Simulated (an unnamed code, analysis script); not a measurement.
# Easy axis and orbital moments of MnTlO2, part 2 of 2

Aim: the energy of MnTlO2 against the direction of its moments, and how it hangs on mesh and method.

unnamed code; PBE with U = 4 eV on Mn d (ortho-atomic projectors), PAW set soft_1.

So far. Step 6 (Moments along [120], mesh 8×8×4): It ends ferromagnetic, with 4.40 μB on the largest site, 0.136 meV from the first direction.

## (7) Moments 45 degrees from [001], mesh 8×8×4

Level of this step: unnamed-code DFT on spinors with self-consistent spin-orbit coupling, moments typed along an axis; PBE+U, PAW set soft_1; PAW set soft_1 (unnamed code).

File input.yaml:

```yaml
crystal:
  lattice:
    - [3.610625, 0.0, 0.0]
    - [-1.805312, 3.126893, 0.0]
    - [0.0, 0.0, 6.983358]
  atoms:
    - { symbol: Mn, position: [0.0, 0.0, 0.5], spin: 4.4, spin_axis: [0.707107, 0.0, 0.707107] }
    - { symbol: Tl, position: [0.0, 0.0, 0.0] }
    - { symbol: O, position: [0.66666667, 0.33333333, 0.68330262] }
    - { symbol: O, position: [0.33333333, 0.66666667, 0.31669738] }
kpoints:
  mp_grid: { grid: [8, 8, 4] }
hamiltonian:
  xc: pbe
  hubbard:
    projectors: ortho-atomic
    sites: [{ species: Mn, l: d, u_eff: 4.0 }]
  noncollinear_xc: locally_collinear
  pseudopotentials: { kind: paw_fr, paw: { folder: soft_1 } }
scf:
  occupations: { method: fermi_dirac, width: 0.02 }
  max_iter: 120
  convergence: { dr2_threshold: 1.0e-08 }
basis:
  ecutwfc: 420.0
magnetization:
  noncollinear: true
  spin_orbit: true
output:
  hubbard: { sites: [{ species: Mn, l: d }] }
```

Started as:

```sh
$ dft run input.yaml --threads 1 --pin off --max-ram 2560MiB --backend cpu --events-out ev --progress --plain --runs-dir out
```

Numbers of over 12 decimals in the logs are rounded to 6 here.

The log of the run:

```text
Engine: dft, x86_64-unknown-linux-gnu
Pseudopotentials: kind: paw_fr
Pseudopotential: Mn, paw, valence charge 15, recommended cutoff 420 eV (normal), soft_1/Mn.paw
Pseudopotential: Tl, paw, valence charge 13, recommended cutoff 420 eV (normal), soft_1/Tl.paw
Pseudopotential: O, paw, valence charge 6, recommended cutoff 420 eV (normal), soft_1/O.paw
Functional definition: PBE
  parameter kappa = 0.804
  parameter beta = 0.066725
  exchange = pbe_x(kappa = kappa, mu = beta*pi^2/3)
  correlation = pbe_c(beta = beta)
[...]
SCF iter  28: F=—  HF=-16512.023966 eV  |F-HF|=—  |Δ(HF+E_count)|=   1.18e-8  Δρ=2.91e-5  dr2=4.87e-10  dr2_m=1.57e-7  ethr=1.00e-12  |M|=4.00e0 ∫|m|=5.76e0 μB  |m|>n=0.0e0 m-floor=0.0e0 τ_xc=4.2e-19  β_m=0.46  ⟨swp⟩=7.3  Hψ=25913  notcnv=0
SCF iter  29: F=—  HF=-16512.023966 eV  |F-HF|=—  |Δ(HF+E_count)|=   3.21e-7  Δρ=2.18e-5  dr2=1.26e-9  dr2_m=1.28e-7  ethr=1.00e-12  |M|=4.00e0 ∫|m|=5.76e0 μB  |m|>n=0.0e0 m-floor=0.0e0 τ_xc=1.1e-18  β_m=0.38  ⟨swp⟩=9.7  Hψ=32353  notcnv=0
```

The job ended after 12 min (1 thread of AMD EPYC 7R32 (Zen 2), shared host; peak memory 1.4 GiB).

The run was cut off at the time left to it in the session, and no result is taken from it.

## (8) Moments along [001], mesh 12×12×6

The anisotropy is a small difference of large sums over k, so the mesh is changed to 12×12×6.

input.yaml: that of step 7 with these lines changed.

```diff
@@ -6,3 +6,3 @@
   atoms:
-    - { symbol: Mn, position: [0.0, 0.0, 0.5], spin: 4.4, spin_axis: [0.707107, 0.0, 0.707107] }
+    - { symbol: Mn, position: [0.0, 0.0, 0.5], spin: 4.4, spin_axis: [0.0, 0.0, 1.0] }
     - { symbol: Tl, position: [0.0, 0.0, 0.0] }
@@ -11,3 +11,3 @@
 kpoints:
-  mp_grid: { grid: [8, 8, 4] }
+  mp_grid: { grid: [12, 12, 6] }
 hamiltonian:
```

The log of the run:

```text
[...]
Crystal: 4 atoms, lattice volume = 78.842 Å³
Basis set: ecut = 420 eV, 1535 PW (Γ)
Bands: 48, of which v1, the nominal top of the filled ones, is band 40 counted from 1 (39 counted from 0)
Symmetry: 6 space group operations + 6 with time reversal
[...]
k-points: 100 of 864 (time reversal used)
Projection manifold: j_resolved (fully-relativistic pseudo-atomic orbitals)
[...]
k-point 2: bands = [... 36 lower, 5.1852, 5.2091, 5.4208, 5.8483, 5.8598, 7.4260, 7.6838, 9.8278, ... 4 higher]
  k-point 99: bands = [... 36 lower, 4.1613, 4.8396, 5.2590, 5.5048, 5.5135, 7.7895, 7.8068, 8.7316, ... 4 higher]
Occupation matrices written to <dir>
--- Occupation matrices: 1 shell (run DFT+U table (ortho-atomic); ε = 8.52e-4) ---
  Mn0 d_3D: site group D3d (-3m)
[...]
[key lines of the parts left out:]
SCF converged after 16 iterations
Magnetization: |M| = 3.9951 μB,  M = (+0.0000, -0.0000, +3.9951) μB
Free energy (F): -16512.019006 eV
Fermi energy:    5.680285 eV
```

Elapsed: 3.4 min, on 1 thread; peak memory 1.2 GiB.

It ends ferromagnetic, with 4.40 μB on the largest site.

## (9) Moments 45 degrees from [001], mesh 12×12×6

input.yaml: that of step 8 with these lines changed.

```diff
@@ -6,3 +6,3 @@
   atoms:
-    - { symbol: Mn, position: [0.0, 0.0, 0.5], spin: 4.4, spin_axis: [0.0, 0.0, 1.0] }
+    - { symbol: Mn, position: [0.0, 0.0, 0.5], spin: 4.4, spin_axis: [0.707107, 0.0, 0.707107] }
     - { symbol: Tl, position: [0.0, 0.0, 0.0] }
```

Started as:

```sh
$ dft run input.yaml --threads 2 --pin off --max-ram 5120MiB --backend cpu --events-out ev --progress --plain --runs-dir out
```

The log of the run:

```text
Engine: dft, x86_64-unknown-linux-gnu
Pseudopotentials: kind: paw_fr
Pseudopotential: Mn, paw, valence charge 15, recommended cutoff 420 eV (normal), soft_1/Mn.paw
Pseudopotential: Tl, paw, valence charge 13, recommended cutoff 420 eV (normal), soft_1/Tl.paw
Pseudopotential: O, paw, valence charge 6, recommended cutoff 420 eV (normal), soft_1/O.paw
Functional definition: PBE
  parameter kappa = 0.804
  parameter beta = 0.066725
  exchange = pbe_x(kappa = kappa, mu = beta*pi^2/3)
  correlation = pbe_c(beta = beta)
[...]
SCF iter  20: F=—  HF=-16512.018980 eV  |F-HF|=—  |Δ(HF+E_count)|=   9.75e-6  Δρ=5.05e-6  dr2=8.54e-8  dr2_m=7.67e-9  ethr=3.09e-12  |M|=3.99e0 ∫|m|=5.75e0 μB  |m|>n=0.0e0 m-floor=0.0e0 τ_xc=7.5e-17  β_m=1.00  ⟨swp⟩=9.0  Hψ=111894  notcnv=0  defer=1020
SCF iter  21: F=—  HF=-16512.018983 eV  |F-HF|=—  |Δ(HF+E_count)|=   2.95e-6  Δρ=6.95e-6  dr2=5.50e-8  dr2_m=1.23e-8  ethr=3.09e-12  |M|=4.00e0 ∫|m|=5.75e0 μB  |m|>n=0.0e0 m-floor=0.0e0 τ_xc=7.3e-17  β_m=0.05  ⟨swp⟩=7.9  Hψ=97500  notcnv=0  defer=1021
```

Elapsed: 12 min, on 2 threads; peak memory 3.6 GiB.

The run was cut off at the time left to it in the session, and no result is taken from it.

## (10) Force theorem on 12×12×6

The force theorem adds spin–orbit coupling to the states of one collinear run, with charge and longitudinal magnetisation frozen, and gives all directions at once.

File input.yaml:

```yaml
crystal:
  lattice:
    - [3.610625, 0.0, 0.0]
    - [-1.805312, 3.126893, 0.0]
    - [0.0, 0.0, 6.983358]
  atoms:
    - { symbol: Mn, position: [0.0, 0.0, 0.5], spin: 4.4 }
    - { symbol: Tl, position: [0.0, 0.0, 0.0] }
    - { symbol: O, position: [0.66666667, 0.33333333, 0.68330262] }
    - { symbol: O, position: [0.33333333, 0.66666667, 0.31669738] }
magnetization:
  spin_polarized: true
kpoints:
  mp_grid: { grid: [12, 12, 6] }
hamiltonian:
  xc: pbe
  hubbard:
    projectors: ortho-atomic
    sites: [{ species: Mn, l: d, u_eff: 4.0 }]
  pseudopotentials: { kind: paw, paw: { folder: soft_1 } }
scf:
  occupations: { method: fermi_dirac, width: 0.02 }
  max_iter: 120
  convergence: { dr2_threshold: 1.0e-08 }
basis:
  ecutwfc: 420.0
output:
  eigenstates:
    nscf_kmesh: { grid: [12, 12, 6] }
    top_band: c40
    magnetocrystalline_anisotropy:
      directions:
        - [0.0, 0.0, 1.0]
        - [1.0, 0.0, 0.0]
        - [0.0, 1.0, 0.0]
        - [0.707107, 0.0, 0.707107]
checkpoint:
  read: start
```

The log of the run:

```text
[...]
Crystal: 4 atoms, lattice volume = 78.842 Å³
Basis set: ecut = 420 eV, 1535 PW (Γ)
Bands: 27, of which v1, the nominal top of the filled ones, is band 20 counted from 1 (19 counted from 0)
Symmetry: 12 space group operations
[...]
k-points: 100 of 864
[...]
SCF iter   3: F=-16476.130855 eV  HF=-16476.130855 eV  |F-HF|=1.82e-9  |Δ(HF+E_count)|=   1.96e-9  Δρ=9.22e-7 (↑9.03e-7 ↓9.22e-7)  dr2=3.99e-9  dr2_m=3.98e-11  M=4.000 μB ∫|m|=5.748 μB  ethr=1.69e-11  ⟨swp⟩=1.0  Hψ=13381  notcnv=0
SCF 1 converged in 3 iterations: F = -16476.130855 eV  dr2 = 3.99e-9
[...]
NSCF: frozen V_eff on 100 k-points
Magnetocrystalline anisotropy: 0 of 100 k-points coupled
Magnetocrystalline anisotropy: 64 of 100 k-points coupled
Magnetocrystalline anisotropy: 100 of 100 k-points coupled
SCF converged after 3 iterations
Magnetization: 4.0000 μB (22.0000 up, 18.0000 down)
Absolute magnetization: 5.7445 μB (∫|ρ↑−ρ↓|, with the PAW one-centre terms)
[...]
Per-site moments (μB) at R_I (Å): [(4.402299, 1.009076), (-0.00646174, 1.253672), (-0.418919, 1.009076), (-0.418919, 1.009076)]
Free energy (F): -16476.130855 eV
[...]
Internal energy: -16476.127013 eV  (E = F + TS)
E sigma→0 (E₀):  -16476.128934 eV
Entropy (-TS):   -0.003842 eV (-0.960 meV/atom)
Fermi energy:    5.712178 eV
[...]
--- Band table (eV; the first three rows and the last of 200) ---
  k-point 0 ↑: bands = [... 16 lower, 1.5341, 3.9992, 4.5260, 5.2028, 5.2028, 5.9123, 5.9123, 8.9087, ... 3 higher]
  k-point 1 ↑: bands = [... 16 lower, 1.5334, 3.8518, 4.8594, 5.2120, 5.2120, 5.9048, 5.9048, 8.2856, ... 3 higher]
  k-point 2 ↑: bands = [... 16 lower, 1.5320, 3.7141, 5.2310, 5.2310, 5.4545, 5.8893, 5.8893, 7.5054, ... 3 higher]
  k-point 99 ↓: bands = [... 16 lower, 4.1929, 4.8516, 8.3743, 8.3743, 9.5664, 10.0502, 10.0502, 10.1932, ... 3 higher]
Occupation matrices written to <dir>
```

Elapsed: 1.7 min, on 2 threads; peak memory 0.82 GiB; 3.1 min of CPU time.

magnetocrystalline_anisotropy.tsv:

```text
# direction_x	direction_y	direction_z	energy_mev	energy_tetrahedra_mev	beyond_first_order_mev	atom_0_mev	atom_1_mev	atom_2_mev	atom_3_mev	spread_mev	spread_tetrahedra_mev	orbital_0_along_direction_mub	orbital_1_along_direction_mub	orbital_2_along_direction_mub	orbital_3_along_direction_mub
# format = dft-magnetocrystalline-anisotropy/3
# nscf_kmesh_grid = 12 12 6
# nscf_kmesh_shift = 0 0 0
# n_bands = 60
# occupation_method = fermi_dirac
# smearing_width_ev = 0.02
# xc_rung = gga
# a1_ang = 3.61063 -2.88675e-07 0
# a2_ang = -1.80531 3.12689 0
# a3_ang = 0 0 6.98336
# atom = 0 Mn 0 0 0.5
# atom = 1 Tl 0 0 0
# atom = 2 O 0.666667 0.333333 0.683303
# atom = 3 O 0.333333 0.666667 0.316697
# kernel_functional = own
# kernel_scale = 1.03674
# goldstone_residual = 0.00662454
# bands_end_over_fermi_ev = 31.3236
# easy_direction_run = 0
# easy_direction_tetrahedra = 0
0	0	1	0	0	0.000216646	0	0	0	0	0	0	-0.00213702	-0.00488578	-0.00360617	-0.00360617
1	0	0	0.151318	0.141591	0.000200117	0.0305992	0.128504	0.00132236	0.00132236	0.0532661	0.0883505	-0.0014072	-0.00439955	-0.00389299	-0.00389299
0	1	0	0.151318	0.141443	0.000200122	0.0305992	0.128504	0.00132239	0.00132239	0.0532575	0.088592	-0.0014072	-0.00439955	-0.00389298	-0.00389298
0.707107	0	0.707107	0.0755584	0.0715986	0.000214761	0.0152594	0.0640607	0.000684525	0.000684525	0.0340219	0.0519961	-0.00177504	-0.00464316	-0.00374432	-0.00374432
```

The spin–orbit runs not shown (2) differ from those above in the direction alone.

## (11) Side runs that gave no result

| changed | outcome |
| --- | --- |
| none (memory cap of the command) | refused or stopped by the program |

## (12) The ladder

Directions (Cartesian, up to a sign that does not matter): [001] = (0, 0, 1); [100] = (1, 0, 0); [120] = (0, 1, 0); 45 degrees from [001] = (0.707, 0, 0.707).

Energies by direction:

```csv
method,basis,mesh,smearing (eV),E [001] (meV/cell),E [100] (meV/cell),E [120] (meV/cell),E 45 degrees from [001] (meV/cell),cost of the runs that converged (core minutes)
self-consistent,PAW set soft_1,8x8x4,0.02,0,0.1365,0.1365,-,6.189
self-consistent,PAW set soft_1,12x12x6,0.02,0,0.1382,0.1382,-,20.5
force theorem,PAW set soft_1,12x12x6,0.02,0,0.1513,0.1513,0.0756,3.099
```

Atoms are numbered from 1 in the order of the input (the log counts from 0); those that repeat these sizes, with either sign, are left out. Spin and orbital moments of the d and f shells:

```csv
method,basis,mesh,direction,atom,shell spin along it (μB),orbital moment along it (μB)
self-consistent,PAW set soft_1,8x8x4,[001],Mn no. 1,4.695,-7.00e-4
self-consistent,PAW set soft_1,8x8x4,[100],Mn no. 1,4.695,-3.00e-4
self-consistent,PAW set soft_1,8x8x4,[120],Mn no. 1,4.695,-3.00e-4
self-consistent,PAW set soft_1,12x12x6,[001],Mn no. 1,4.694,-7.00e-4
self-consistent,PAW set soft_1,12x12x6,[100],Mn no. 1,4.694,-3.00e-4
self-consistent,PAW set soft_1,12x12x6,[120],Mn no. 1,4.694,-3.00e-4
```

Not every level has a result for «45 degrees from [001]», so the reading below keeps to the other three directions.

## (13) Summary of results

```json
{"easy direction among those tried, spin–orbit part": "[001]", "hardest less easiest direction, mesh 12x12x6": "0.138 meV a cell of 4 atoms", "orbital moment of Mn no. 1 along its axis, moments [001]": "-7.0e-4 μB"}
```

What this shows: The easy direction among those tried is [001], by 0.138 meV a cell against the hardest one tried, on the mesh 12x12x6. All levels agree on the spin–orbit part's easy direction. E([100]) − E([001]) runs from 0.137 to 0.151 meV over the levels, while their cost spans 3.1 to 20 core minutes. On the mesh 12x12x6 the force theorem gives 0.151 meV for E([100]) − E([001]) where self-consistent runs give 0.138, at 0.15 times their cost. Under a U each direction can settle in its own orbital filling, and a small difference of fillings would enter these energies unseen. Magnetic dipole terms are not in these energies. Point dipoles of the size of the site spins, for a spherical sample, add -0.081 meV for «[100]» and -0.081 meV for «[120]» against «[001]», which leaves the lowest direction as it is. All of this holds for the ferromagnetic order, the only one run; whether the real compound orders so, or at all, is not tested, and the easy axis hangs on it. The state has partly filled levels, and there a U can create or enlarge moments. Energies are free energies at a smearing of 0.02 eV, and with partly filled levels differences shift, at times strongly, as the smearing goes to zero.

[Logs and program files are shortened in this print: banners, set-up blocks, solver, clock and traceback lines can be left out without a mark of their own.]

[Logs are printed without paths, hosts, clocks, repeated set-up lines and the standing remarks that a program may print on its own settings, such as how far it seeks lower states.]

[Hosts, paths, dates, database ids (printed as entryN), source tags and the programs' standing remarks are cut or masked in the printed files.]
